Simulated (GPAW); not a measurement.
## CsSnI3: what the settings do to the optical spectrum

Settings are changed, step by step, from a base run on CsSnI3. The cell comes from an older database entry, whose edges can differ from later determinations, mostly by under a per cent.

Main program and level: GPAW 26.7.0; DFT, LDA, plane-wave PAW (GPAW data sets), scalar-relativistic, RPA, optical limit.

The database entry behind the starting cell lists a temperature of 500 K, so it need not match the best structure at ambient conditions.

### 1. Set-up

The structure is cubic, space group Pm-3m (No. 221). The conventional cell has a = 6.206 Å, b = 6.206 Å, c = 6.206 Å, α = 90.00°, β = 90.00°, γ = 90.00°. Nearest to Cs lie 12 I at 4.39 Å. Nearest to I lie 2 Sn at 3.10 Å and 4 Cs at 4.39 Å. Nearest to Sn lie 6 I at 3.10 Å. Farther neighbours and most contacts between anions are not listed.

Structure file:

```cif
data_structure
_symmetry_space_group_name_H-M 'Pm-3m'
_symmetry_Int_Tables_number 221
_cell_length_a 6.2057
_cell_length_b 6.2057
_cell_length_c 6.2057
_cell_angle_alpha 90.000
_cell_angle_beta 90.000
_cell_angle_gamma 90.000
_cell_volume 238.99
loop_
_atom_site_label
_atom_site_type_symbol
_atom_site_symmetry_multiplicity
_atom_site_Wyckoff_symbol
_atom_site_fract_x
_atom_site_fract_y
_atom_site_fract_z
_atom_site_occupancy
Cs1 Cs 1 a 0.00000 0.00000 0.00000 1
I1 I 3 c 0.50000 0.50000 0.00000 1
Sn1 Sn 1 b 0.50000 0.50000 0.50000 1
```

### 2. Ground state

The self-consistent density comes first; it also tells whether there is a gap, which decides the occupations and the need for a Drude term.

This step: DFT, LDA, plane-wave PAW (GPAW data sets), scalar-relativistic, ground state (GPAW 26.7.0).

Input file gs.py:

```python
from ase import Atoms
from ase.dft.bandgap import bandgap
from gpaw import GPAW, PW, FermiDirac

atoms = Atoms(['Cs', 'I', 'I', 'I', 'Sn'],
              cell=[[6.205700000000, 0.000000000000, 0.000000000000],
                    [0.000000000000, 6.205700000000, 0.000000000000],
                    [0.000000000000, 0.000000000000, 6.205700000000]],
              scaled_positions=[[0.000000000000, 0.000000000000, 0.000000000000],
                                [0.500000000000, 0.500000000000, 0.000000000000],
                                [0.500000000000, 0.000000000000, 0.500000000000],
                                [0.000000000000, 0.500000000000, 0.500000000000],
                                [0.500000000000, 0.500000000000, 0.500000000000]],
              pbc=[True, True, True])
atoms.calc = GPAW(mode=PW(500), xc='LDA', kpts={'size': (4, 4, 4), 'gamma': True},
                  occupations=FermiDirac(0.05), maxiter=150, txt='gs.txt')
print('energy (eV)', atoms.get_potential_energy())
print('Fermi level (eV)', atoms.calc.get_fermi_level())
print('valence electrons', atoms.calc.get_number_of_electrons())
print('gap (eV)', bandgap(atoms.calc, output=None)[0])
print('direct gap (eV)', bandgap(atoms.calc, direct=True, output=None)[0])
atoms.calc.write('gs.gpw')
```

Launch:

```bash
OMP_NUM_THREADS=1 python gs.py
```

Numbers of over 12 decimals in the logs are rounded to 6 here.

The log of the run:

```text
__  _  _
 | _ |_)|_||  |
 |__||  | ||/\| - 26.7.0

Versions:
  Python: 3.12.14
  ASE:    3.29.0
  Numpy:  2.5.5
  Scipy:  1.18.1
  Libxc:  7.0.0

Input parameters:
  mode=PW(ecut=500.0),
  kpts=MonkhorstPack(size=(4, 4, 4), gamma=True),
  maxiter=150,
  occupations=Occupations(name='fermi-dirac', width=0.05, fixmagmom=False),
  xc=XC(name='LDA')

Diagonalizing LCAO Hamiltonian
Converting LCAO to pw mode
[...]
|         14 |        -1.583 |     2.000 |
|         15 |        -1.583 |     2.000 |
[...]
|         24 |         7.750 |     0.000 |
|         25 |         7.750 |     0.000 |

Gap: 0.269 eV
Transition (v -> c):
  (s=0, k=9, n=21, [0.50, 0.50, 0.50]) -> (s=0, k=9, n=22, [0.50, 0.50, 0.50])
No difference between direct/indirect transitions

--- standard output ---
energy (eV) -16.106604
Fermi level (eV) 3.190974
valence electrons 44.0
gap (eV) 0.269403
direct gap (eV) 0.269403
[key lines of the parts left out:]
Converged in 8 steps
Free energy:     -16.107254
dipole moment: (-65.483309, -65.483309, -65.483309)  # |e|*Ang
```

Elapsed: 27 s, on 1 thread of Arm Neoverse V1, shared host; peak memory 0.25 GiB.

Read-outs, printed or worked out from the files:

```
energy                 : -16.11 eV
Fermi energy           : 3.191 eV
gap on the k-mesh      : 0.2694 eV
direct gap on the mesh : 0.2694 eV
electrons              : 44
```

There is a gap, 0.27 eV on this mesh (points off the mesh can give less), so no carriers' term is needed.

### 3. Bands for the response

The response needs many more empty bands than the density does.

This step: DFT, LDA, plane-wave PAW (GPAW data sets), scalar-relativistic, bands at fixed density (GPAW 26.7.0).

Input file nscf.py:

```python
from ase.dft.bandgap import bandgap
from gpaw import GPAW, FermiDirac

calc = GPAW('gs.gpw').fixed_density(kpts={'size': (6, 6, 6), 'gamma': True}, nbands=103, convergence={'bands': 97},
                                    occupations=FermiDirac(0.001), txt='nscf.txt')
print('gap (eV)', bandgap(calc, output=None)[0])
print('direct gap (eV)', bandgap(calc, direct=True, output=None)[0])
print('top band over the Fermi level (eV)', min(calc.get_eigenvalues(kpt=k)[96] for k in range(len(calc.get_ibz_k_points()))) - calc.get_fermi_level())
calc.write('full.gpw', mode='all')
```

Launch:

```bash
OMP_NUM_THREADS=1 python nscf.py
```

The log of the run:

```text
Diagonalizing LCAO Hamiltonian
Converting LCAO to pw mode
convergence criteria:
- Maximum integral of absolute [eigenst]ate change: 4e-08 eV^2 / valence electron
maximum number of iterations: 150

SCF iterations
|iter     |      energy | eigst |  dens |
|iter:   1||             | +3.71 |       |
|iter:   2||             | +2.44 |       |
|iter:   3||             | +1.54 |       |
[...]
[... 27 further cycles ...]
[...]
|iter:  45||             | -7.26 |       |
|iter:  46||             | -7.33 |       |
|iter:  47||             | -7.43c|       |
SCF steps: 47
  __  _  _
 | _ |_)|_||  |
 |__||  | ||/\| - 26.7.0

Versions:
  Python: 3.12.14
  ASE:    3.29.0
  Numpy:  2.5.5
  Scipy:  1.18.1
  Libxc:  7.0.0

Input parameters:
  mode=PW(ecut=500.0),
  convergence={'bands': 97},
  gpts=array([35, 35, 35]),
  kpts=MonkhorstPack(size=(6, 6, 6), gamma=True),
  maxiter=150,
  nbands=103,
  occupations=Occupations(name='fermi-dirac', width=0.001, fixmagmom=False),
  parallel={},
  xc=XC(name='LDA')

--- standard output ---
gap (eV) 0.269403
direct gap (eV) 0.269403
top band over the Fermi level (eV) 22.750615
```

Run time: 17 min. Hardware: 1 thread; peak memory 0.48 GiB.

### 4. Dielectric function, RPA

Transitions between filled and empty bands, summed over the zone, give the optical response, so mesh, band count and broadening shape it.

The induced potential is part of this response.

This step: DFT, LDA, plane-wave PAW (GPAW data sets), scalar-relativistic, RPA, optical limit (GPAW 26.7.0).

Input file df.py:

```python
from gpaw.response.df import DielectricFunction

df = DielectricFunction('full.gpw', frequencies={'type': 'nonlinear', 'domega0': 0.03, 'omega2': 8},
                        ecut=50,
                        eta=0.1,
                        nbands=97,
                        txt='df.txt')
for direction in ['x']:
    df.get_dielectric_function(xc='RPA', direction=direction, filename=f'df_{direction}.csv')
```

Launch:

```bash
OMP_NUM_THREADS=1 python df.py
```

The log of the run:

```text
Using integrator: PointIntegrator
NonLinearFrequencyDescriptor(from 0.000 to 46.201 eV, 455 points)
Nonperiodic BCs:  [False False False]
Using integrator: PointIntegrator
NonLinearFrequencyDescriptor(from 0.000 to 46.201 eV, 455 points)
Nonperiodic BCs:  [False False False]

Calculating chi0 body with:
    Ground state adapter containing:
    Number of spins: 1
    Number of kpoints: 216
    Number of irreducible kpoints: 20
    Number of completely occupied states: 22
    Number of partially occupied states: 22

    Linear response parametrization:
    q_c: [0.0, 0.0, 0.0]
[...]
Calculating chi0 optical extensions with:
    Ground state adapter containing:
    Number of spins: 1
    Number of kpoints: 216
    Number of irreducible kpoints: 20
    Number of completely occupied states: 22
    Number of partially occupied states: 22

    Linear response parametrization:
    Number of frequency points: 455
    Planewave cutoff: 50.0
    Number of bands: 97
    Number of planewaves: 179
    Broadening (eta): 0.1
Integrating chi0 head and wings.

Symmetries of q_c:
    Direct symmetries (Uq -> q): 48
    Indirect symmetries (TUq -> q): 0
In total 48 allowed symmetries.

20 groups of equivalent kpoints. 90.740741% reduction.

Integral kind: spectral function wings
```

Elapsed: 74 s, on 1 thread; peak memory 0.96 GiB.

Read-outs, printed or worked out from the files:

```
electronic dielectric constant ε∞, mean over x, y and z (by symmetry where fewer were run) : 33.76
```

The Im ε, E ∥ x has structure finer than the step of the table below, so its rows give means over 0.5 eV, whole bins alone (the curve runs from 0 to 15.0 eV). Peaks (eV: height): 0.27: 32.6, 0.94: 13.8, 1.52: 13.0, 1.95: 14.8.

Sum at mesh points, not converged in k; values under the direct gap are tails of Lorentzian lines. The Im ε, E ∥ x by photon energy; means over each step:

photon energy (eV), Im ε, E ∥ x and a bar:
```
      0.5       11.1 ##############################
      1.0        8.1 #####################
      1.5        9.8 ##########################
      2.0        9.9 ##########################
      2.5        6.8 #################
      3.0        3.9 #########
      3.5        3.7 #########
      4.0        3.0 ######
      4.5        1.9 ###
      5.0        2.1 ####
      5.5        2.7 #####
      6.0        3.4 #######
      6.5        2.9 ######
      7.0        2.1 ####
      7.5        2.0 ###
      8.0        2.3 ####
      8.5        2.4 ####
      9.0        2.2 ####
      9.5        1.4 ##
     10.0        1.2 #
     10.5        1.1 #
     11.0        0.9 
     11.5        1.0 
     12.0        1.1 #
     12.5        1.2 #
     13.0        1.1 #
     13.5        1.0 #
     14.0        0.9 
     14.5        0.8
```

### 5. Broadening, 0.5 eV

Only the lines' width or shape changes, not the transitions.

df.py: that of step 4 with these lines changed.

```diff
@@ -4,3 +4,3 @@
                         ecut=50,
-                        eta=0.1,
+                        eta=0.5,
                         nbands=97,
```

Launch:

```bash
OMP_NUM_THREADS=1 python df.py
```

The log of the run:

```text
Using integrator: PointIntegrator
NonLinearFrequencyDescriptor(from 0.000 to 46.201 eV, 455 points)
Nonperiodic BCs:  [False False False]
Using integrator: PointIntegrator
NonLinearFrequencyDescriptor(from 0.000 to 46.201 eV, 455 points)
Nonperiodic BCs:  [False False False]

Calculating chi0 body with:
    Ground state adapter containing:
    Number of spins: 1
    Number of kpoints: 216
    Number of irreducible kpoints: 20
    Number of completely occupied states: 22
    Number of partially occupied states: 22

    Linear response parametrization:
    q_c: [0.0, 0.0, 0.0]
[...]
Calculating chi0 optical extensions with:
    Ground state adapter containing:
    Number of spins: 1
    Number of kpoints: 216
    Number of irreducible kpoints: 20
    Number of completely occupied states: 22
    Number of partially occupied states: 22

    Linear response parametrization:
    Number of frequency points: 455
    Planewave cutoff: 50.0
    Number of bands: 97
    Number of planewaves: 179
    Broadening (eta): 0.5
Integrating chi0 head and wings.

Symmetries of q_c:
    Direct symmetries (Uq -> q): 48
    Indirect symmetries (TUq -> q): 0
In total 48 allowed symmetries.

20 groups of equivalent kpoints. 90.740741% reduction.

Integral kind: spectral function wings
```

Run time: 75 s. Hardware: 1 thread; peak memory 0.97 GiB.

This step gave:

- electronic dielectric constant ε∞, mean over x, y and z (by symmetry where fewer were run): 16.22

The Im ε has structure finer than the step of the table below, so its rows give means over 0.5 eV, whole bins alone (the curve runs from 0 to 15.0 eV). Peaks (eV: height): base run 0.27: 32.6, 0.94: 13.8, 1.52: 13.0, 1.95: 14.8; broadening, 0.5 eV 1.77: 7.43.

The runs together. Table of Im ε by photon energy; means over each step:

| photon energy (eV) | base run | broadening, 0.5 eV |
| --- | --- | --- |
| 0.5 | 11.1 | 5.52 |
| 1.0 | 8.05 | 6.38 |
| 1.5 | 9.82 | 7.25 |
| 2.0 | 9.89 | 7.19 |
| 2.5 | 6.83 | 5.78 |
| 3.0 | 3.87 | 4.31 |
| 3.5 | 3.75 | 3.60 |
| 4.0 | 2.96 | 2.95 |
| 4.5 | 1.91 | 2.42 |
| 5.0 | 2.13 | 2.40 |
| 5.5 | 2.69 | 2.61 |
| 6.0 | 3.39 | 2.77 |
| 6.5 | 2.89 | 2.60 |
| 7.0 | 2.14 | 2.26 |
| 7.5 | 2.03 | 2.11 |
| 8.0 | 2.28 | 2.13 |
| 8.5 | 2.37 | 2.10 |
| 9.0 | 2.16 | 1.88 |
| 9.5 | 1.38 | 1.53 |
| 10.0 | 1.20 | 1.29 |
| 10.5 | 1.10 | 1.17 |
| 11.0 | 0.918 | 1.06 |
| 11.5 | 0.986 | 1.05 |
| 12.0 | 1.09 | 1.08 |
| 12.5 | 1.18 | 1.09 |
| 13.0 | 1.07 | 1.05 |
| 13.5 | 1.03 | 0.989 |
| 14.0 | 0.914 | 0.921 |
| 14.5 | 0.836 | 0.872 |

ε∞ goes from 33.8 to 16.2, at about the same cost with the bands' step included (this step alone took 75 s, against 74 s).

### 6. Fewer bands

Transitions reach only as high as the empty bands summed, and the bands left out also lower the static response.

df.py: that of step 5 with these lines changed.

```diff
@@ -4,4 +4,4 @@
                         ecut=50,
-                        eta=0.5,
-                        nbands=97,
+                        eta=0.1,
+                        nbands=47,
                         txt='df.txt')
```

Launch:

```bash
OMP_NUM_THREADS=1 python df.py
```

The log of the run:

```text
Using integrator: PointIntegrator
NonLinearFrequencyDescriptor(from 0.000 to 33.419 eV, 409 points)
Nonperiodic BCs:  [False False False]
Using integrator: PointIntegrator
NonLinearFrequencyDescriptor(from 0.000 to 33.419 eV, 409 points)
Nonperiodic BCs:  [False False False]

Calculating chi0 body with:
    Ground state adapter containing:
    Number of spins: 1
    Number of kpoints: 216
    Number of irreducible kpoints: 20
    Number of completely occupied states: 22
    Number of partially occupied states: 22

    Linear response parametrization:
    q_c: [0.0, 0.0, 0.0]
[...]
Calculating chi0 optical extensions with:
    Ground state adapter containing:
    Number of spins: 1
    Number of kpoints: 216
    Number of irreducible kpoints: 20
    Number of completely occupied states: 22
    Number of partially occupied states: 22

    Linear response parametrization:
    Number of frequency points: 409
    Planewave cutoff: 50.0
    Number of bands: 47
    Number of planewaves: 179
    Broadening (eta): 0.1
Integrating chi0 head and wings.

Symmetries of q_c:
    Direct symmetries (Uq -> q): 48
    Indirect symmetries (TUq -> q): 0
In total 48 allowed symmetries.

20 groups of equivalent kpoints. 90.740741% reduction.

Integral kind: spectral function wings
```

Wall time 33 s (1 thread); peak memory 0.93 GiB.

Numbers from this step:

| Property | Result |
| --- | --- |
| electronic dielectric constant ε∞, mean over x, y and z (by symmetry where fewer were run) | 33.67 |

The runs together. Im ε against photon energy; read off at these points:

| photon energy (eV) | base run | fewer bands |
| --- | --- | --- |
| 0.00 | 0 | 0 |
| 0.27 | 32.3 | 32.3 |
| 0.50 | 5.80 | 5.79 |
| 1.00 | 12.1 | 12.0 |
| 1.50 | 12.5 | 12.5 |
| 2.00 | 13.8 | 13.8 |
| 2.39 | 9.17 | 9.15 |
| 2.50 | 8.08 | 8.10 |
| 3.00 | 3.39 | 3.37 |
| 3.50 | 3.36 | 3.36 |
| 4.00 | 2.85 | 2.87 |
| 4.50 | 1.93 | 1.92 |
| 5.00 | 1.96 | 1.94 |
| 5.50 | 2.54 | 2.50 |
| 6.00 | 3.54 | 3.46 |
| 6.50 | 2.83 | 2.82 |
| 7.00 | 2.21 | 2.23 |
| 7.50 | 2.11 | - |
| 8.00 | 2.20 | - |
| 8.50 | 2.42 | - |
| 9.00 | 2.20 | - |
| 9.50 | 1.28 | - |
| 10.00 | 1.24 | - |
| 10.50 | 1.12 | - |
| 11.00 | 0.919 | - |
| 11.50 | 0.999 | - |
| 12.00 | 1.12 | - |
| 12.50 | 1.24 | - |
| 13.00 | 1.05 | - |
| 13.50 | 1.03 | - |
| 14.00 | 0.930 | - |
| 14.50 | 0.826 | - |

ε∞ goes from 33.8 to 33.7, at about the same cost with the bands' step included (this step alone took 33 s, against 74 s).

(Continued in part 2 of 2.)

[Machine, clock and banner lines and Python warnings are left out of the logs.]

[Logs are printed without paths, hosts, clocks, repeated set-up lines and the standing remarks that a program may print on its own settings, such as how far it seeks lower states.]

[Hosts, paths, dates, database ids (printed as entryN), source tags and the programs' standing remarks are cut or masked in the printed files.]
